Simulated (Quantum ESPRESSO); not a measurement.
# KCl (Fm-3m): thermal conductivity from displaced supercells, part 2 of 5

Wanted: κ(T) of KCl with its sensitivity to mesh, solver and scattering.

What experiment has found for this phase:
- thermal conductivity 7.1 W/m/K near room temperature (given in “Combining the AFLOW GIBBS and Elastic Libraries to efficiently and robustly screen thermo-mechanical properties of solids”, 2017, arXiv:1611.05714)
- thermal conductivity 7.1 W/m/K near room temperature (given in “Predicting the lattice thermal conductivity of solids by solving the Boltzmann transport equation: AFLOW - AAPL an automated, accurate and efficient framework”, 2017, arXiv:1611.05481)

Quantum ESPRESSO 7.5; DFT PBE, scalar-relativistic, plane waves, GBRV ultrasoft pseudopotentials.

So far. Step 2 (A first coarse run): The start is under 0.11 GPa at this level and looks like an insulator or semiconductor on this mesh.

## (3) Relaxation

The vibrations must be taken about the equilibrium of this functional, not about the starting cell, so the structure is relaxed.

Contents of relax.in:

```
 &control
    calculation='vc-relax',
    prefix='x',
    outdir='./tmp',
    pseudo_dir='./pseudo',
    tprnfor=.true.,
    tstress=.true.,
    forc_conv_thr=2.0d-05,
    etot_conv_thr=1.0d-07,
    nstep=40,
 /
 &system
    ibrav=0,
    nat=2,
    ntyp=2,
    ecutwfc=40.0,
    ecutrho=240.0,
    occupations='fixed',
    nbnd=10,
 /
 &electrons
    conv_thr=1.0d-11,
    mixing_beta=0.7,
    electron_maxstep=100,
 /
 &ions
 /
 &cell
    press_conv_thr=0.1,
 /
ATOMIC_SPECIES
 K      39.0983  K.upf
 Cl     35.4500  Cl.upf
CELL_PARAMETERS angstrom
     0.000000000    3.146470000    3.146470000
     3.146470000    0.000000000    3.146470000
     3.146470000    3.146470000    0.000000000
ATOMIC_POSITIONS crystal
 K      0.000000000   0.000000000   0.000000000
 Cl     0.500000000   0.500000000   0.500000000
K_POINTS automatic
 6 6 6 0 0 0
```

The run is started by

```sh
> OMP_NUM_THREADS=1 mpirun -n 8 pw.x -nk 8 -in relax.in > relax.out
```

Output:

```text
[banner, memory and clock lines left out]
Program PWSCF v.7.5

     Message from routine setup:
     using ibrav=0 with symmetry is DISCOURAGED, use correct ibrav instead

     G-vector sticks info

     bravais-lattice index     =            0
     lattice parameter (alat)  =       8.4089  a.u.
     unit-cell volume          =     420.4336 (a.u.)^3
     number of atoms/cell      =            2
     number of atomic types    =            2
     number of electrons       =        16.00
     number of Kohn-Sham states=           10
     kinetic-energy cutoff     =      40.0000  Ry
     charge density cutoff     =     240.0000  Ry
     scf convergence threshold =      1.0E-11
     mixing beta               =       0.7000
     number of iterations used =            8  plain     mixing
     energy convergence thresh.=      1.0E-07
     force convergence thresh. =      2.0E-05
     press convergence thresh. =      1.0E-01
     Exchange-correlation=  SLA  PW   PBX  PBC
                           (   1   4   3   4   0   0   0)
     nstep                     =           40

     celldm(1)=   8.408867  celldm(2)=   0.000000  celldm(3)=   0.000000
     celldm(4)=   0.000000  celldm(5)=   0.000000  celldm(6)=   0.000000

     crystal axes: (cart. coord. in units of alat)
               a(1) = (   0.000000   0.707107   0.707107 )
               a(2) = (   0.707107   0.000000   0.707107 )
               a(3) = (   0.707107   0.707107   0.000000 )

     reciprocal axes: (cart. coord. in units 2 pi/alat)
               b(1) = ( -0.707107  0.707107  0.707107 )
               b(2) = (  0.707107 -0.707107  0.707107 )
               b(3) = (  0.707107  0.707107 -0.707107 )

     PseudoPot. # 1 for K  read from file:
     ./pseudo/K.upf
     Pseudo is Ultrasoft + core correction, Zval =  9.0
     Using radial grid of  841 points,  6 beta functions with:
                l(1) =   0
                l(2) =   0
                l(3) =   1
                l(4) =   1
                l(5) =   2
                l(6) =   2
     Q(r) pseudized with  6 coefficients,  rinner =    1.500   1.500   1.500
                                                       1.500   1.500

     PseudoPot. # 2 for Cl read from file:
     ./pseudo/Cl.upf
     Pseudo is Ultrasoft + core correction, Zval =  7.0
     Using radial grid of  909 points,  6 beta functions with:
                l(1) =   0
                l(2) =   0
                l(3) =   1
                l(4) =   1
                l(5) =   2
                l(6) =   2
     Q(r) pseudized with  8 coefficients,  rinner =    1.300   1.300   1.300
                                                       1.300   1.300

     atomic species   valence    mass     pseudopotential
     K                 9.00    39.09830     K ( 1.00)
     Cl                7.00    35.45000     Cl( 1.00)

     48 Sym. Ops., with inversion, found

   Cartesian axes

     site n.     atom                  positions (alat units)
         1        K      tau(   1) = (   0.0000000   0.0000000   0.0000000  )
         2        Cl     tau(   2) = (   0.7071068   0.7071068   0.7071068  )

     number of k points=    16
                       cart. coord. in units 2pi/alat
        k(    1) = (   0.0000000   0.0000000   0.0000000), wk =   0.0092593
        k(    2) = (   0.1178511   0.1178511  -0.1178511), wk =   0.0740741
        k(    3) = (   0.2357023   0.2357023  -0.2357023), wk =   0.0740741
        k(    4) = (  -0.3535534  -0.3535534   0.3535534), wk =   0.0370370
        k(    5) = (   0.2357023   0.0000000  -0.0000000), wk =   0.0555556
        k(    6) = (   0.3535534   0.1178511  -0.1178511), wk =   0.2222222
        k(    7) = (  -0.2357023  -0.4714045   0.4714045), wk =   0.2222222
        k(    8) = (  -0.1178511  -0.3535534   0.3535534), wk =   0.2222222
        k(    9) = (   0.0000000  -0.2357023   0.2357023), wk =   0.1111111
        k(   10) = (   0.4714045   0.0000000  -0.0000000), wk =   0.0555556
        k(   11) = (  -0.1178511  -0.5892557   0.5892557), wk =   0.2222222
        k(   12) = (  -0.0000000  -0.4714045   0.4714045), wk =   0.1111111
        k(   13) = (  -0.7071068   0.0000000   0.0000000), wk =   0.0277778
        k(   14) = (  -0.2357023  -0.4714045   0.7071068), wk =   0.2222222
        k(   15) = (  -0.1178511  -0.3535534   0.5892557), wk =   0.2222222
        k(   16) = (  -0.7071068   0.2357023   0.0000000), wk =   0.1111111

     Dense  grid:    26469 G-vectors     FFT dimensions: (  45,  45,  45)

     Smooth grid:    14331 G-vectors     FFT dimensions: (  36,  36,  36)

     Initial potential from superposition of free atoms

     starting charge      15.4966, renormalised to      16.0000

     negative rho (up, down):  1.566E-02 0.000E+00
     Starting wfcs are   12 randomized atomic wfcs

     per-process dynamical memory:    36.2 Mb

     Self-consistent Calculation

     iteration #  1     ecut=    40.00 Ry     beta= 0.70
     Davidson diagonalization with overlap
     ethr =  1.00E-02,  avg # of iterations =  5.8

     Threshold (ethr) on eigenvalues was too large:
     Diagonalizing with lowered threshold

     Davidson diagonalization with overlap
     ethr =  6.95E-04,  avg # of iterations =  2.8

     negative rho (up, down):  1.542E-02 0.000E+00

     total energy              =     -90.53197225 Ry
     estimated scf accuracy    <       0.09839311 Ry

     iteration #  2     ecut=    40.00 Ry     beta= 0.70
     Davidson diagonalization with overlap
     ethr =  6.15E-04,  avg # of iterations =  3.4

     negative rho (up, down):  1.482E-02 0.000E+00

     total energy              =     -90.56492464 Ry
     estimated scf accuracy    <       0.01580374 Ry

     iteration #  3     ecut=    40.00 Ry     beta= 0.70
     Davidson diagonalization with overlap
     ethr =  9.88E-05,  avg # of iterations =  5.6

     negative rho (up, down):  1.458E-02 0.000E+00

     total energy              =     -90.56812135 Ry
     estimated scf accuracy    <       0.00064996 Ry

     iteration #  4     ecut=    40.00 Ry     beta= 0.70
     Davidson diagonalization with overlap
     ethr =  4.06E-06,  avg # of iterations =  8.6

     negative rho (up, down):  1.459E-02 0.000E+00

     total energy              =     -90.56871012 Ry
     estimated scf accuracy    <       0.00003363 Ry

     iteration #  5     ecut=    40.00 Ry     beta= 0.70
     Davidson diagonalization with overlap
     ethr =  2.10E-07,  avg # of iterations =  4.6

     negative rho (up, down):  1.456E-02 0.000E+00

     total energy              =     -90.56873886 Ry
     estimated scf accuracy    <       0.00000123 Ry

[...]
l(5) =   2
                l(6) =   2
     Q(r) pseudized with  6 coefficients,  rinner =    1.500   1.500   1.500
[...]
PseudoPot. # 2 for Cl read from file:
     ./pseudo/Cl.upf
     Pseudo is Ultrasoft + core correction, Zval =  7.0
     Using radial grid of  909 points,  6 beta functions with:
                l(1) =   0
                l(2) =   0
                l(3) =   1
                l(4) =   1
                l(5) =   2
                l(6) =   2
     Q(r) pseudized with  8 coefficients,  rinner =    1.300   1.300   1.300
[...]
atomic species   valence    mass     pseudopotential
     K                 9.00    39.09830     K ( 1.00)
     Cl                7.00    35.45000     Cl( 1.00)

     48 Sym. Ops., with inversion, found

   Cartesian axes

     site n.     atom                  positions (alat units)
         1        K      tau(   1) = (   0.0000000  -0.0000000  -0.0000000  )
         2        Cl     tau(   2) = (   0.7081967   0.7081967   0.7081967  )

     number of k points=    16
                       cart. coord. in units 2pi/alat
[...]
k(    9) = (   0.0000000  -0.2353395   0.2353395), wk =   0.1111111
        k(   10) = (   0.4706791   0.0000000  -0.0000000), wk =   0.0555556
        k(   11) = (  -0.1176698  -0.5883488   0.5883488), wk =   0.2222222
        k(   12) = (  -0.0000000  -0.4706791   0.4706791), wk =   0.1111111
        k(   13) = (  -0.7060186   0.0000000  -0.0000000), wk =   0.0277778
        k(   14) = (  -0.2353395  -0.4706791   0.7060186), wk =   0.2222222
        k(   15) = (  -0.1176698  -0.3530093   0.5883488), wk =   0.2222222
        k(   16) = (  -0.7060186   0.2353395   0.0000000), wk =   0.1111111

     Dense  grid:    26469 G-vectors     FFT dimensions: (  45,  45,  45)

     Smooth grid:    14331 G-vectors     FFT dimensions: (  36,  36,  36)

     Initial potential from superposition of free atoms

     starting charge      15.4966, renormalised to      16.0000

[...]
Starting wfcs are   12 randomized atomic wfcs

     per-process dynamical memory:    37.9 Mb

     Self-consistent Calculation

[...]
c_bands:  1 eigenvalues not converged
     c_bands:  1 eigenvalues not converged
[...]
total energy              =     -90.56883562 Ry
[...]
iteration #  7     ecut=    40.00 Ry     beta= 0.70
     Davidson diagonalization with overlap
     ethr =  3.25E-08,  avg # of iterations =  2.2

[...]
total energy              =     -90.56883666 Ry
     estimated scf accuracy    <       0.00000019 Ry

     iteration #  8     ecut=    40.00 Ry     beta= 0.70
     Davidson diagonalization with overlap
     ethr =  1.20E-09,  avg # of iterations =  9.1

[...]
total energy              =     -90.56883708 Ry
     estimated scf accuracy    <       0.00000002 Ry

     iteration #  9     ecut=    40.00 Ry     beta= 0.70
     Davidson diagonalization with overlap
     ethr =  1.39E-10,  avg # of iterations =  4.6

     negative rho (up, down):  1.457E-02 0.000E+00

     total energy              =     -90.56883709 Ry
     estimated scf accuracy    <          4.6E-10 Ry

     iteration # 10     ecut=    40.00 Ry     beta= 0.70
     Davidson diagonalization with overlap
     ethr =  2.86E-12,  avg # of iterations = 10.7

     negative rho (up, down):  1.457E-02 0.000E+00

     total energy              =     -90.56883709 Ry
     estimated scf accuracy    <          2.7E-10 Ry

     iteration # 11     ecut=    40.00 Ry     beta= 0.70
     Davidson diagonalization with overlap
     ethr =  1.71E-12,  avg # of iterations =  2.0

     negative rho (up, down):  1.457E-02 0.000E+00

     total energy              =     -90.56883709 Ry
     estimated scf accuracy    <          2.0E-11 Ry

     iteration # 12     ecut=    40.00 Ry     beta= 0.70
     Davidson diagonalization with overlap
     ethr =  1.25E-13,  avg # of iterations =  7.5

     negative rho (up, down):  1.457E-02 0.000E+00

     total energy              =     -90.56883709 Ry
     estimated scf accuracy    <          3.7E-13 Ry

     iteration # 13     ecut=    40.00 Ry     beta= 0.70
     Davidson diagonalization with overlap
     ethr =  1.00E-13,  avg # of iterations =  1.2

     negative rho (up, down):  1.457E-02 0.000E+00

     total energy              =     -90.56883709 Ry
     estimated scf accuracy    <          1.4E-12 Ry

     iteration # 14     ecut=    40.00 Ry     beta= 0.70
     Davidson diagonalization with overlap
     ethr =  1.00E-13,  avg # of iterations =  1.0

     negative rho (up, down):  1.457E-02 0.000E+00

     End of self-consistent calculation

          k = 0.0000 0.0000 0.0000 (  1807 PWs)   bands (ev):

[...]
k = 0.1177 0.1177-0.1177 (  1820 PWs)   bands (ev):

[...]
k = 0.2353 0.2353-0.2353 (  1820 PWs)   bands (ev):

[...]
k =-0.3530-0.3530 0.3530 (  1802 PWs)   bands (ev):

[...]
k = 0.2353 0.0000-0.0000 (  1800 PWs)   bands (ev):

[...]
k = 0.3530 0.1177-0.1177 (  1821 PWs)   bands (ev):

[...]
k =-0.2353-0.4707 0.4707 (  1807 PWs)   bands (ev):

[...]
k =-0.1177-0.3530 0.3530 (  1800 PWs)   bands (ev):

[...]
k = 0.0000-0.2353 0.2353 (  1817 PWs)   bands (ev):

   -26.3404 -11.3371  -9.8281  -9.8000  -9.6693   0.2542   0.6598   0.7108
     7.4642   8.8435

          k = 0.4707 0.0000-0.0000 (  1804 PWs)   bands (ev):

   -26.3363 -11.2480  -9.8399  -9.8399  -9.7895   0.1665   0.6889   0.6889
     7.7322   8.2159

          k =-0.1177-0.5883 0.5883 (  1791 PWs)   bands (ev):

   -26.3338 -11.2283  -9.8925  -9.8421  -9.7828   0.2030   0.5149   0.6211
     7.8362   9.2087

          k =-0.0000-0.4707 0.4707 (  1798 PWs)   bands (ev):

   -26.3337 -11.2933  -9.8974  -9.8268  -9.6921   0.1795   0.3777   0.5559
     8.5330   9.5360

          k =-0.7060 0.0000-0.0000 (  1772 PWs)   bands (ev):

   -26.3330 -11.1463  -9.9378  -9.8531  -9.8531   0.2154   0.6461   0.6461
     7.4047   9.1871

          k =-0.2353-0.4707 0.7060 (  1806 PWs)   bands (ev):

   -26.3354 -11.3060  -9.8591  -9.8336  -9.6919   0.1207   0.5561   0.5692
     8.3833   8.6745

          k =-0.1177-0.3530 0.5883 (  1810 PWs)   bands (ev):

   -26.3337 -11.2934  -9.8745  -9.8565  -9.6860   0.1621   0.4335   0.5171
     8.8089   9.0494

          k =-0.7060 0.2353 0.0000 (  1786 PWs)   bands (ev):

   -26.3329 -11.2190  -9.9164  -9.8743  -9.7454   0.3005   0.4492   0.5124
     8.1211   9.7753

     highest occupied, lowest unoccupied level (ev):     0.8680    6.0404

!    total energy              =     -90.56883709 Ry
     estimated scf accuracy    <          7.8E-15 Ry

     The total energy is the sum of the following terms:
     one-electron contribution =     -30.44149108 Ry
     hartree contribution      =      20.04435283 Ry
     xc contribution           =     -18.59972104 Ry
     ewald contribution        =     -61.57197780 Ry

     convergence has been achieved in  14 iterations

     negative rho (up, down):  1.457E-02 0.000E+00

     Forces acting on atoms (cartesian axes, Ry/au):

     atom    1 type  1   force =     0.00000000    0.00000000    0.00000000
     atom    2 type  2   force =    -0.00000000   -0.00000000    0.00000000

     Total force =     0.000000     Total SCF correction =     0.000000

     Computing stress (Cartesian axis) and pressure

     negative rho (up, down):  1.457E-02 0.000E+00
          total   stress  (Ry/bohr**3)                   (kbar)     P=        0.17
   0.00000115  -0.00000000  -0.00000000            0.17       -0.00       -0.00
  -0.00000000   0.00000115  -0.00000000           -0.00        0.17       -0.00
  -0.00000000  -0.00000000   0.00000115           -0.00       -0.00        0.17

     XML data file, charge density, pseudopotentials, collected wavefunctions
```

Run time: 16 s. Hardware: 8 MPI ranks of Arm Neoverse V1, shared host.

Step by step:

| step | energy less that of the first step (eV) | largest force (eV/Å) | volume (Å³) |
| --- | --- | --- | --- |
| 1 | 0.0000 | 0.0000 | 62.30 |
| 2 | 0.0000 | 0.0000 | 62.33 |
| 3 | 0.0000 | 0.0000 | 62.37 |
| 4 | -0.0001 | 0.0000 | 62.43 |
| 5 | -0.0001 | 0.0000 | 62.51 |
| 6 | -0.0001 | 0.0000 | 62.59 |
| 7 | -0.0001 | 0.0000 | 62.59 |
| 8 | -0.0013 | 0.0000 | 62.59 |

| conventional cell, symmetrised | before | after | change |
| --- | --- | --- | --- |
| a (Å) | 6.293 | 6.303 | +0.2 % |
| b (Å) | 6.293 | 6.303 | +0.2 % |
| c (Å) | 6.293 | 6.303 | +0.2 % |
| volume (Å³/atom) | 31.15 | 31.30 | +0.5 % |

The relaxed structure:

```
K Cl
1.0
     0.00000    3.15132    3.15132
     3.15132    0.00000    3.15132
     3.15132    3.15132    0.00000
K Cl
1 1
Direct
  0.00000 0.00000 0.00000
  0.50000 0.50000 0.50000
```

Numbers from this step:

```yaml
volume_per_atom: 31.30 Å³
pressure: 0.017 GPa
gap_on_the_k_mesh: 5.172 eV
```

After the last step pw.x solved the final cell once more on a basis chosen for it, which moves the energy without moving the atoms.

[end of part 2 of 5]

[Logs are printed without paths, hosts, clocks, repeated set-up lines and the standing remarks that a program may print on its own settings, such as how far it seeks lower states.]

[Hosts, paths, dates, database ids (printed as entryN), source tags and the programs' standing remarks are cut or masked in the printed files.]

[A step with changed settings may run another functional than the one named; its input shows which.]

[Of the runs on displaced cells, only some may be shown.]
